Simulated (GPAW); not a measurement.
**Angle-resolved view of the (001) face of hcp Zn (6-atom slab)**

Aim: the bands that angle-resolved photoemission would see on the (001) face of hcp Zn (6-atom slab), and the vacuum level.

Program: GPAW 26.7.0. Level of theory: DFT, PBEsol, PAW datasets of GPAW, plane waves, scalar-relativistic. Results are calculated unless marked as measured.

The database entry behind the starting cell differs from later determinations by our own check (about 0.3 % long), so it need not match the best structure at ambient conditions.

## 1. Starting point

Symmetry: P6_3/mmc, No. 194, hexagonal system. The conventional cell has a = 2.670 Å, b = 2.670 Å, c = 4.966 Å, α = 90.00°, β = 90.00°, γ = 120.00°. Nearest to Zn lie 12 Zn at 2.67 to 2.92 Å.

Structure file:

```
Zn
1.0
     2.67000    0.00000    0.00000
    -1.33500    2.31229    0.00000
     0.00000    0.00000    4.96600
Zn
2
Direct
  0.66667 0.33333 0.75000
  0.33333 0.66667 0.25000
```

## 2. The crystal that the slab is cut from

The crystal itself, as given and without relaxation, is the reference for what the surface changes.

run.py reads:

```python
import json
import numpy as np
from ase import Atoms
from ase.parallel import paropen
from gpaw import GPAW, PW, FermiDirac, Mixer, MixerDif, setup_paths

setup_paths.insert(0, '.')
atoms = Atoms(['Zn', 'Zn'],
              cell=[[2.67, 0.0, 0.0], [-1.335, 2.312288, 0.0], [0.0, 0.0, 4.966]],
              scaled_positions=[[0.666667, 0.333333, 0.75], [0.333333, 0.666667, 0.25]],
              pbc=(True, True, True))
params = dict(mode=PW(420),
              xc='PBEsol',
              kpts={'size': (12, 12, 6), 'gamma': True},
              occupations=FermiDirac(0.05),
              nbands=-4,
              maxiter=200,
              txt='gs.txt')
atoms.calc = calc = GPAW(**params)
atoms.get_potential_energy()
ef = calc.get_fermi_level()
nk, ns = len(calc.get_ibz_k_points()), calc.get_number_of_spins()
out = dict(free=atoms.get_potential_energy(force_consistent=True), ef=ef, nel=calc.get_number_of_electrons(), cell=atoms.cell[:], frac=atoms.get_scaled_positions(wrap=False),
           eig=[[calc.get_eigenvalues(k, s) for k in range(nk)] for s in range(ns)], forces=atoms.get_forces(apply_constraint=False))
with paropen('out.json', 'w') as f:
    json.dump(out, f, default=lambda a: a.tolist())
```

Run with:

```
gpaw-setup -f PBEsol Zn > setup.log
OMP_NUM_THREADS=1 mpirun -n 4 gpaw python run.py > run.log
```

Numbers of over 12 decimals in the logs are rounded to 6 here.

The program printed:

```text
__  _  _
 | _ |_)|_||  |
 |__||  | ||/\| - 26.7.0

units:  Angstrom and eV
cores:  4
OpenMP: True

Versions:

Paths:

Git-hashes:

OMP_NUM_THREADS: 1

Environment variables:
  GPAW_CPUPY:          False
  GPAW_DEBUG:          False
  GPAW_MPI_BACKEND:    cgpaw
  GPAW_MPI_OPTIONS:    None
  GPAW_NO_C_EXTENSION: False
  GPAW_NO_GPU_MPI:     False
  GPAW_TRACE:          False
  GPAW_USE_GPUS:       False

Input parameters:
  mode=PW(ecut=420.0),
  kpts=MonkhorstPack(size=(12, 12, 6), gamma=True),
  maxiter=200,
  nbands=-4,
  occupations=Occupations(name='fermi-dirac', width=0.05, fixmagmom=False),
  xc=XC(name='PBEsol')

Diagonalizing LCAO Hamiltonian
Converting LCAO to pw mode

          Zn

        Zn

Atoms  # Å, Bohr magnetons
|   | symbol |         x |        y |        z |    initial magnetic moments |
|---|--------|-----------|----------|----------|-----------------------------|
| 0 |     Zn |  1.335001 | 0.770762 | 3.724500 | ( 0.0000,  0.0000,  0.0000) |
| 1 |     Zn | -0.000001 | 1.541526 | 1.241500 | ( 0.0000,  0.0000,  0.0000) |

Unit cell  # Å
| periodic |         x |        y |        z |  lengths |     angles |
|----------|-----------|----------|----------|----------|------------|
|      yes |  2.670000 | 0.000000 | 0.000000 | 2.670000 |  90.000000 |
|      yes | -1.335000 | 2.312288 | 0.000000 | 2.670000 |  90.000000 |
|      yes |  0.000000 | 0.000000 | 4.966000 | 4.966000 | 119.999998 |

Number of symmetries: 2
Symmetry operations  # r_c * U_cc + t_c -> r_c
|   | kind |            matrix            |
|---|------|------------------------------|
| 0 |  E   |  1, 0, 0,  0, 1, 0,  0, 0, 1 |
| 1 |  i   | -1, 0, 0,  0,-1, 0,  0, 0,-1 |

BZ-sampling:
  Number of BZ points: 864
  Number of IBZ points: 436

  Monkhorst-Pack size: [12, 12, 6]
  Monkhorst-Pack shift: [0.041667, 0.041667, 0.083333]

K-points  # in reciprocal-cell coordinates
|     |                                coordinates |     weight |
|-----|--------------------------------------------|------------|
|   0 | ( -0.00000000,  -0.00000000,   0.00000000) | 0.00115741 |
|   1 | ( -0.00000000,  -0.00000000,   0.16666667) | 0.00231481 |
|   2 | ( -0.00000000,  -0.00000000,   0.33333333) | 0.00231481 |
|   3 | ( -0.00000000,  -0.00000000,   0.50000000) | 0.00115741 |
|   4 | ( -0.00000000,   0.08333333,  -0.33333333) | 0.00231481 |
|   5 | ( -0.00000000,   0.08333333,  -0.16666667) | 0.00231481 |
|   6 | ( -0.00000000,   0.08333333,   0.00000000) | 0.00231481 |
|   7 | ( -0.00000000,   0.08333333,   0.16666667) | 0.00231481 |
|   8 | ( -0.00000000,   0.08333333,   0.33333333) | 0.00231481 |
|   9 | ( -0.00000000,   0.08333333,   0.50000000) | 0.00231481 |
| ... |                                            |            |
| 435 | (  0.50000000,   0.50000000,   0.50000000) | 0.00115741 |

Plane wave coefficients: 623
Cutoff: 420.0 eV

Spin-components: 1 (collinear spins)
Bands:           16
Projectors:      12
Spin-degeneracy: 2
Datatype:        complex128

  Storage: CPU
  Wave functions: 69_536_768 bytes (17_384_192 per core)
  Projectors: 73_882_816 bytes (18_470_704 per core)

Parallelization:
  kpt:    4
  domain: 1
  band:   1

Density:
  Valence electrons: 24.0
  Components: 1
  Grid points: [14 14 24]
  Charge: 0.0  # |e|

Potential:
  Grid points: [14 14 24]

species:
  Zn:
    name:    Zinc
    Z:       30.0
    valence: 12
    core:    18
    charge:  0.0  # [|e|]
    compensation charges:
      type: gauss
      rc: 0.37  # [Å]
      lmax: 2
    cutoffs:
      filter: 2.14  # [Å]
      core: 2.28  # [Å]
    projectors
    | kind |    occ | energy [eV] | rcut [Å] |
    |------|--------|-------------|----------|
    |   4s |  2.000 |      -5.996 |    1.286 |
    |   4p |  0.000 |      -1.076 |    1.270 |
    |   3d | 10.000 |     -10.170 |    1.180 |
    |    s |        |      21.215 |    1.286 |
    |    p |        |      26.135 |    1.270 |
    |    d |        |      17.041 |    1.180 |

    Using partial waves for Zn as LCAO basis

Reference energy: -97645.491220  # eV

eigensolver:
  PPCG
  Converge bands: occupied
  niter=2

density mixing:
  MSR1-Mixer
  Pratt-step length: 0.05
  Maximum mixing coefficient: 0.75
  Old densities: 10
  SVD Regularization: 0.005
  Good broyden scale: 1.0
  Trust region scale: 1.0
  Backstep threshold: 4.0
  History deletion threshold: 6.0
  Fourier metric: weight=20.0, sigma=0.015

occupation numbers:
  Fermi-Dirac:
    width: 0.0500  # eV

poisson solver:
  ecut: 3360.0  # eV

xc functional:
  name: PBEsol with 2 nearest neighbor stencil

Initialization done in: 2.095 s

convergence criteria:
- Maximum [total energy] change in last 3 cyles: 0.0005 eV / valence electron
- Maximum integral of absolute [dens]ity change: 0.0001 electrons / valence electron
- Maximum integral of absolute [eigenst]ate change: 4e-08 eV^2 / valence electron
maximum number of iterations: 200

SCF iterations
|iter     |     time |      energy | eigst |  dens |
|---------|----------|-------------|-------|-------|
|iter:   1|       0s |   -3.405418 | +0.14 |       |
|iter:   2|       2s |   -3.350114 | -2.24 | -1.39 |
|iter:   3|       4s |   -3.214217 | -1.48 | -1.43 |
|iter:   4|       6s |   -3.216469 | -3.25 | -1.89 |
|iter:   5|       8s |   -3.216999c| -3.16 | -2.25 |
|iter:   6|       9s |   -3.217056c| -4.92 | -3.63 |
|iter:   7|      11s |   -3.217067c| -5.96 | -3.82 |
|iter:   8|      13s |   -3.217067c| -7.48c| -4.51c|

Converged in 8 steps
SCF loop duration: 15.809 s (1.976 s/step)
Energy contributions relative to reference atoms: (reference = -97645.491220)

Energy contributions:
  Kinetic:          -5.947206
  Coulomb:           8.691074
  Zero:             -0.046928
  External:          0.000000
  Xc:               -5.911786
  Entropy:          -0.004439
  Spinorbit:         0.000000
  ----------------------------
  Free energy:      -3.219286
  Extrapolated:     -3.217067

dipole moment: (-0.000000, -0.000000, -0.000000)  # |e|*Ang

Fermi level: 6.502
Eigenvalues  # (at kpt = [-0.000, -0.000, 0.000])
| band index |      eig [eV] | occ [0-2] |
|------------|---------------|-----------|
|          0 |        -3.936 |     2.000 |
|        ... |               |           |
|          5 |        -1.144 |     2.000 |
|          6 |        -1.144 |     2.000 |
|          7 |        -0.817 |     2.000 |
|          8 |        -0.817 |     2.000 |
|          9 |        -0.614 |     2.000 |
|         10 |        -0.614 |     2.000 |
|         11 |         2.788 |     2.000 |
|         12 |         3.357 |     2.000 |
|         13 |        19.824 |     0.000 |
|         14 |        23.354 |     0.000 |
|         15 |        23.682 |     0.000 |

No gap
No difference between direct/indirect transitions

Forces  # eV/Ang
|        x |        y |        z |
|----------|----------|----------|
|  0.00000 | -0.00000 | -0.00000 |  # Zn   0
| -0.00000 |  0.00000 |  0.00000 |  # Zn   1

Force computation time: 0.120  # s
```

Elapsed: 20 s, on 4 MPI ranks of Arm Neoverse V1, shared host; 79 s of CPU time.

This step gave:

```
free energy  : -3.219 eV
Fermi energy : 6.502 eV
```

[end of part 1 of 4]

[Logs are printed without paths, hosts, clocks, repeated set-up lines and the standing remarks that a program may print on its own settings, such as how far it seeks lower states.]

[Hosts, paths, dates, database ids (printed as entryN), source tags and the programs' standing remarks are cut or masked in the printed files.]

[Maps of the electrostatic potential energy from the unnamed code leave out the sawtooth potential of an applied field or a dipole correction, so their vacuum need not be flat; work functions include it.]
